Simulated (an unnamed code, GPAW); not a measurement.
# A 6-layer slab of Ag(111): converging a work function, part 2 of 2

How do cutoff, mesh, smearing and the dipole layer change the work function of a 6-layer slab of Ag(111)?

GPAW 26.7.0 and the unnamed code; unnamed-code plane waves; slab in vacuum with a dipole correction, relaxation (the session's first sound run).

So far, upper work function (eV): step 2 (relaxation, PBE) 4.43; step 3 (plane waves, PBE) 4.44; step 6 (cutoff 700: ecut = 700, PBE, GPAW) 4.44; step 9 (K mesh 18×18: kpts = [18, 18], PBE, GPAW) 4.51.

## 10. Scheme Fermi-Dirac, smearing 0.01

Smearing changes the occupations near the Fermi level, and with them the level itself. Smearing helps the SCF of a metal converge, but it blurs occupations at band edges near the Fermi level.

The input, run.py:

```python
import json
import numpy as np
from ase import Atoms
from gpaw import GPAW, PW

slab = Atoms(
    ['Ag', 'Ag', 'Ag', 'Ag', 'Ag', 'Ag'],
    positions=[
        [1.44603, 0.83487, 7.00000],
        [2.89207, 1.66974, 9.36136],
        [0.00000, 0.00000, 11.72273],
        [1.44603, 0.83487, 14.12512],
        [2.89207, 1.66974, 16.52347],
        [0.00000, -0.00000, 18.93363]],
    cell=[[2.89207, 0.0, 0.0], [1.44603, 2.5046, 0.0], [0.0, 0.0, 25.80681]],
    pbc=[True, True, False])

slab.calc = GPAW(mode=PW(400), xc='PBE', kpts={'size': (12, 12, 1), 'gamma': True},
                 occupations={'name': 'fermi-dirac', 'width': 0.01}, nbands='140%',
                 convergence={'density': 1e-05}, maxiter=200,
                 poissonsolver={'dipolelayer': 'xy'},
                 symmetry={'tolerance': 1e-3}, txt='slab.txt')
result = {}
energy = slab.get_potential_energy()
fermi = slab.calc.get_fermi_level()
v = slab.calc.get_electrostatic_potential().mean((0, 1)) - fermi
n = slab.calc.get_pseudo_density().mean((0, 1))
L = slab.cell[2, 2]
z = np.arange(len(v)) * L / len(v)
low, high = slab.positions[:, 2].min(), slab.positions[:, 2].max()
below, above = np.interp([low - 4.8, high + 4.8], z, v)
slopes = [np.interp(x, z, np.gradient(v, z)) for x in (low - 4.8, high + 4.8)]
eps = np.array([[slab.calc.get_eigenvalues(k, s) for k in range(len(slab.calc.get_ibz_k_points()))]
                for s in range(slab.calc.get_number_of_spins())]) - fermi
top, bottom = eps[eps < 0].max(), eps[eps > 0].min()
dipole = slab.get_dipole_moment()[2]
print(f'energy {energy:.4f} eV, Fermi level {fermi:.4f} eV, dipole {dipole:.5f} e A')
print(f'potential 4.8 A off the faces, from the Fermi level: lower {below:.4f} eV, upper {above:.4f} eV')
print(f'slope of the potential there: lower {slopes[0]:.5f}, upper {slopes[1]:.5f} eV/A')
print(f'nearest levels on the mesh: {top:.4f} and {bottom:.4f} eV')
print('magnetic moment', round(slab.get_magnetic_moment(), 3))
result.update(energy=energy, fermi=fermi, dipole=dipole, below=below, above=above, slopes=slopes, edges=[top, bottom],
              z=z.tolist(), v=v.tolist(), n=n.tolist(), positions=slab.positions.tolist(),
              forces=slab.get_forces(apply_constraint=False).tolist(), moments=slab.get_magnetic_moments().tolist())
json.dump(result, open('result.json', 'w'))
```

Started as:

```console
$ OMP_NUM_THREADS=1 OPENBLAS_NUM_THREADS=1 python run.py
```

This step gave:

```yaml
dipole_along_the_normal: -8.75e-4 e·Å
levels_nearest_the_fermi_level_on_the_mesh: -0.007031, 0.01414 eV from the Fermi level
upper_work_function: 4.381 eV
lower_work_function: 4.355 eV
```

The upper face's work function is 4.381 eV, against 4.440 eV in the first plane-wave PBE run at this geometry.

## 11. Result by level

The runs compared:

```
no.                                run  upper work function (eV)  lower work function (eV)
  1                                 pw                     4.440                     4.413
  2                         cutoff 700                     4.438                     4.411
  3                       k mesh 18×18                     4.510                     4.480
  4  scheme Fermi-Dirac, smearing 0.01                     4.381                     4.355
```

## 12. Without the dipole layer

The dipole layer is taken out and the cell repeats along the normal.

run.py: that of step 10 with these lines changed.

```diff
@@ -15,8 +15,7 @@
     cell=[[2.89207, 0.0, 0.0], [1.44603, 2.5046, 0.0], [0.0, 0.0, 25.80681]],
-    pbc=[True, True, False])
+    pbc=[True, True, True])
 
 slab.calc = GPAW(mode=PW(400), xc='PBE', kpts={'size': (12, 12, 1), 'gamma': True},
-                 occupations={'name': 'fermi-dirac', 'width': 0.01}, nbands='140%',
+                 occupations={'name': 'fermi-dirac', 'width': 0.1}, nbands='140%',
                  convergence={'density': 1e-05}, maxiter=200,
-                 poissonsolver={'dipolelayer': 'xy'},
                  symmetry={'tolerance': 1e-3}, txt='slab.txt')
```

The run finished with changed settings (dipole = false and pbc_z = true); it serves as a test.

Side by side:

```
                quantity  this run  sound run  difference
upper work function (eV)    4.4318     4.4404    -0.00863
lower work function (eV)    4.4212     4.4130     0.00819
```

## 13. Side by side

Results are gathered.

This step: comparison of work functions, dipole (GPAW 26.7.0).

Ladder, by row:

```
   step  code  work function, upper (eV)  work function, lower (eV)  dipole (e Å)
     pw  GPAW                       4.44                      4.413      -9.49e-4
ecut200  GPAW                      4.468                      4.455     -0.002691
ecut300  GPAW                      4.456                      4.429      -9.11e-4
ecut700  GPAW                      4.438                      4.411     -0.001024
     k4  GPAW                      4.721                      4.697      -8.23e-4
     k7  GPAW                      4.412                      4.387      -8.43e-4
    k18  GPAW                       4.51                       4.48     -0.001034
  smear  GPAW                      4.381                      4.355      -8.75e-4
  nodip  GPAW                      4.432                      4.421     -0.002453
```

## 14. Outcome

| Item | Value |
| --- | --- |
| work function, upper and lower face | 4.440 and 4.413 eV |
| dipole along the normal | -9.5e-4 e Å |

What this shows: With plane waves and PBE the work function is 4.44 eV on the upper face and 4.41 eV on the lower. The measured value for this face is 4.53 eV (as compiled in "Anisotropic work function of elemental crystals", 2019, arxiv:1902.07811); the relaxed upper face lies 0.090 eV under it with PBE. Measured work functions scatter by a tenth of an eV or more between methods. The other smearing (Fermi-Dirac of 0.01 eV in place of Fermi-Dirac of 0.1) moves the two faces by -0.059 and -0.058 eV on the same mesh; a mesh is converged only for its smearing. Over the sound runs of the table the upper face's work function spans 4.381 (smear) to 4.510 eV (k18). The densest mesh tried gives 4.510 and 4.480 eV on the two faces, so the base mesh isn't converged. The small printed dipole stands for a step of 24 meV from the lower to the upper face, and the probes find 27 meV; values this small are near the numerical noise of both. The in-plane lattice was kept as typed, which isn't the functional's own and leaves some strain; spin-orbit coupling and temperature are left out.

[Logs are printed without paths, hosts, clocks, repeated set-up lines and the standing remarks that a program may print on its own settings, such as how far it seeks lower states.]

[Hosts, paths, dates, database ids (printed as entryN), source tags and the programs' standing remarks are cut or masked in the printed files.]
